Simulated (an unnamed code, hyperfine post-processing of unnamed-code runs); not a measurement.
# Hyperfine shifts in CrSbO4 from spin-polarised DFT, part 2 of 2

How far does Cr shift the 17O and 121Sb resonances of CrSbO4 at 320 K?

DFT, PBEsol+U, plane-wave PAW, default files, collinear spin, scalar-relativistic.

So far. Step 2 (All moments parallel): Spin density in the ac plane at fractional y = 0.250, with atoms of Cr and O within 0.2 Å of it.

In doubt: where a d or f shell is part filled, a hybrid can land on a higher state (unnamed code), so the values of those runs are not to be relied on.

## 3. Reversing single moments

Above the ordering point the moments are not free: their couplings set the Weiss constant, which scales every shift. Reversing one ion measures these couplings, and shows at once how much of each shift that ion sends.

input.yaml reads:

```yaml
crystal:
  lattice:
    - [7.93423398, 0.0, 0.0]
    - [0.0, 3.96711699, 0.0]
    - [-1.9835585, -1.9835585, 4.84124009]
  atoms:
    - { symbol: Sb, position: [0.2500024538, 0.5000050347, 1.00693e-05] }
    - { symbol: Sb, position: [0.7500024538, 0.5000050347, 1.00693e-05] }
    - { symbol: Cr, position: [0.3749995569, 0.249998676, 0.499997352], spin: -2.5 }
    - { symbol: Cr, position: [0.8749995569, 0.249998676, 0.499997352], spin: 2.5 }
    - { symbol: O, position: [0.1480700366, 0.2961403735, 0.592280747] }
    - { symbol: O, position: [0.6480700366, 0.2961403735, 0.592280747] }
    - { symbol: O, position: [0.4779804913, 0.455960632, 0.9119212641] }
    - { symbol: O, position: [0.9779804913, 0.455960632, 0.9119212641] }
    - { symbol: O, position: [0.3519299228, 0.7038613302, 0.4077226603] }
    - { symbol: O, position: [0.8519299228, 0.7038613302, 0.4077226603] }
    - { symbol: O, position: [0.2720175386, 0.0440339537, 0.0880679073] }
    - { symbol: O, position: [0.7720175386, 0.0440339537, 0.0880679073] }
magnetization:
  spin_polarized: true
kpoints:
  mp_grid: { grid: [3, 6, 6] }
scf:
  lower_state_search: "off"
  occupations: { method: fermi_dirac, width: 0.02 }
hamiltonian:
  xc: pbesol
  hubbard: [{ species: Cr, l: d, u_eff: 3.7 }]
output:
  efg:
    contact_densities: true
    quadrupole_moments_barn: { Sb: -0.543, Cr: -0.15, O: -0.02558 }
  forces: false
```

Command:

```
dft run input.yaml --threads 4 --pin off --max-ram 8192MiB --backend cpu --events-out ev --progress --plain --runs-dir out
```

Output:

```text
[a pick of lines, long numbers rounded; other set-up, energy and force rows are left out]
[...]
atom   1  Sb V_zz =   -15.459813   η = 0.0010   by run symmetry: allowed   C_q = +202.9824 MHz
[...]
atom   2  Sb V_zz =   -15.459813   η = 0.0010   by run symmetry: allowed   C_q = +202.9824 MHz
[...]
atom   3  Cr V_zz =    -1.761082   η = 0.0402   by run symmetry: allowed   C_q = +6.3874 MHz
[...]
atom   4  Cr V_zz =    -1.761082   η = 0.0402   by run symmetry: allowed   C_q = +6.3874 MHz
[...]
atom   5  O  V_zz =   -10.830342   η = 0.6728   by run symmetry: allowed   C_q = +6.6988 MHz
[...]
atom   6  O  V_zz =   -10.830342   η = 0.6728   by run symmetry: allowed   C_q = +6.6988 MHz
[...]
atom   7  O  V_zz =   -10.682639   η = 0.9417   by run symmetry: allowed   C_q = +6.6074 MHz
[...]
atom   8  O  V_zz =   -10.682639   η = 0.9417   by run symmetry: allowed   C_q = +6.6074 MHz
[...]
atom   9  O  V_zz =   -11.097777   η = 0.6413   by run symmetry: allowed   C_q = +6.8642 MHz
[...]
atom  10  O  V_zz =   -11.097777   η = 0.6413   by run symmetry: allowed   C_q = +6.8642 MHz
[...]
atom  11  O  V_zz =   -10.660748   η = 0.9403   by run symmetry: allowed   C_q = +6.5939 MHz
[...]
atom  12  O  V_zz =   -10.660748   η = 0.9403   by run symmetry: allowed   C_q = +6.5939 MHz
[...]
Occupation matrices written to <dir>
```

The job ended after 23 s (4 threads of Arm Neoverse V2, shared host; peak memory 0.9 GiB; 88 s of CPU time).

The parallel state has -23995.6450 eV at zero smearing. Each flip reverses one ion with all its periodic images. It gives an energy and, by half the change of the contact field, the share of that set of ions in each shift at 320 K (ppm; atoms of one site can get unlike shares):

```csv
atom reversed,energy (eV),change (meV),O(1),O(2),Sb
Cr3,-23995.6299,15.1,-7370 / -3750 / -3430 / 193,-2920 / -1890 / -201 / 832,27000 / 75400
```

In mean-field theory Θ = ΔE (S + 1) / (6 S k_B): Θ = 49 K. Couplings between an ion and its own images are missing, and in this cell images lie no farther than 1.2 times the shortest distance between magnetic ions, so couplings that may matter are lost and this Θ is not relied on. Θ = 0 is used for the shifts.

## 4. Cost against result

Spin transfer to the ligands hangs on how far the functional delocalises the open shell, so other levels show how much the fields depend on it.

Contact fields (T) with all moments parallel; times on 4 threads of Arm Neoverse V2, shared host. PBE0 ran on a 2×4×4 mesh, against 3×6×6 for the first row.

```csv
level,moment (μB),time,O(1),O(2),Sb
PBEsol +U Cr 3.7 eV,6.00,29 s,-2.05,-0.598,29.3
PBEsol +U Cr 2.5 eV,6.00,28 s,-1.66,-0.382,34.7
PBEsol (gap closed),6.00,25 s,-0.0848,0.675,68.9
PBE0 (in doubt),6.00,2 min,-1.17,-0.374,27.5
```

## 5. Shifts at temperature

The shift is δ = B · g μB (S + 1) / (3 k_B (T − Θ)) with g = 2; at 320 K and Θ = 0 K one tesla gives 3499 ppm. The anisotropy is a sum over point dipoles on the Cr ions, scaled alike; on atoms bound to Cr, spin in their own p shell adds an anisotropy that this leaves out.

```csv
site,nucleus,δ_iso (ppm),with the calculated Θ,reduced anisotropy (ppm),asymmetry
O(1),17O,-7170,-8460,4050,0.00
O(2),17O,-2090,-2470,2510,0.00
Sb,121Sb,102000,121000,810,0.00
```

The reduced anisotropy is δ_zz − δ_iso, with zz the principal value farthest from δ_iso. The Weiss constant adds its own doubt: exchange couplings from semilocal functionals with a U can miss even their sign, and a Θ lower by 100 K would lower every shift by 24 %.

17O MAS at 9.4 T (54.3 MHz), 20 kHz, 320 K; contact and dipolar shift alone, no orbital or quadrupolar part; the isotropic lines and the strongest sidebands, 30 of 35 lines. Lines of the NMR spectrum (strongest = 100):

```csv
position (ppm),label,intensity
-9751.5,O(1) -7,5.0
-9383.1,O(1) -6,20
-9014.6,O(1) -5,58
-8646.1,O(1) -4,73
-8277.6,O(1) -3,49
-7909.2,O(1) -2,31
-7540.7,O(1) -1,13
-7172.2,O(1) centre,23
-6803.7,O(1) +1,33
-6435.3,O(1) +2,16
-6066.8,O(1) +3,16
-5698.3,O(1) +4,28
-5329.8,O(1) +5,10
-4961.4,O(1) +6,17
-4592.9,O(1) +7,18
-4224.4,O(1) +8,20
-3855.9,O(1) +9,15
-3564.7,O(2) -4,21
-3487.5,O(1) +10,9.3
-3196.2,O(2) -3,79
-2827.7,O(2) -2,100
-2459.3,O(2) -1,57
-2090.8,O(2) centre,24
-1722.3,O(2) +1,31
-1353.8,O(2) +2,39
-985.4,O(2) +3,19
-616.9,O(2) +4,38
-248.4,O(2) +5,26
120.1,O(2) +6,15
488.5,O(2) +7,6.1
```

121Sb MAS at 9.4 T (96.4 MHz), 20 kHz, 320 K; contact and dipolar shift alone, no orbital or quadrupolar part; lines under 1.5 % of the strongest are left out. Lines of the NMR spectrum (strongest = 100):

```csv
position (ppm),label,intensity
101794.6,Sb -3,5.8
102002.0,Sb -2,41
102209.5,Sb -1,100
102417.0,Sb centre,48
102624.4,Sb +1,20
102831.9,Sb +2,45
103039.4,Sb +3,18
103246.8,Sb +4,7.5
103454.3,Sb +5,1.7
```

## 6. Results

```
spin of Cr                                   : 1.50
Weiss constant, mean field (rough, not used) : 49 K
17O contact shift at 320 K, Θ = 0 K          : -7170, -2090 ppm
121Sb contact shift at 320 K, Θ = 0 K        : 102000 ppm
```

What this shows: At 320 K the Cr moments shift 17O on O(1) by -7170 ppm, 17O on O(2) by -2090 ppm and 121Sb on Sb by 102000 ppm, scaled with a pure Curie law. No measured Weiss constant is at hand, and the one from single flips is too rough to scale with, so the shifts are given for a pure Curie law; each 30 K of Θ would move them by about 9 %. The flip reverses only 2 of the 4 nearest couplings; if all are alike and farther ones are small, Θ would be near 97 K, and at 320 K every shift would be 1.44 times the value at Θ = 0. The calculated Θ of 49 K would multiply them by 1.18. Over the levels shown that keep the moment and carry no mark, the field at O(1) runs from -2.05 T (PBEsol +U Cr 3.7 eV) to -1.66 T (PBEsol +U Cr 2.5 eV). 2 further runs of this session (trial settings, or flips that did not finish) are not shown. All this holds only well above the ordering temperature and the strongest exchange, neither of which is computed. The orbital (chemical) shift and the pseudocontact shift from g anisotropy are not included. For anions bound to the magnetic ion the point-dipole anisotropy lacks the spin in their own p orbitals, and their lines are broad and relax fast. On O(2) total and valence fields differ by over a quarter of the total (by up to 0.27 times the total); that core part hangs on the functional and on the program's treatment of the cores, and where it exceeds the total neither size nor sign of the shift is settled. The dipole sum is for a spherical crystallite; bulk susceptibility, which broadens real lines, and quadrupolar couplings are left out.

[Logs are printed without paths, hosts, clocks, repeated set-up lines and the standing remarks that a program may print on its own settings, such as how far it seeks lower states.]

[Hosts, paths, dates, database ids (printed as entryN), source tags and the programs' standing remarks are cut or masked in the printed files.]
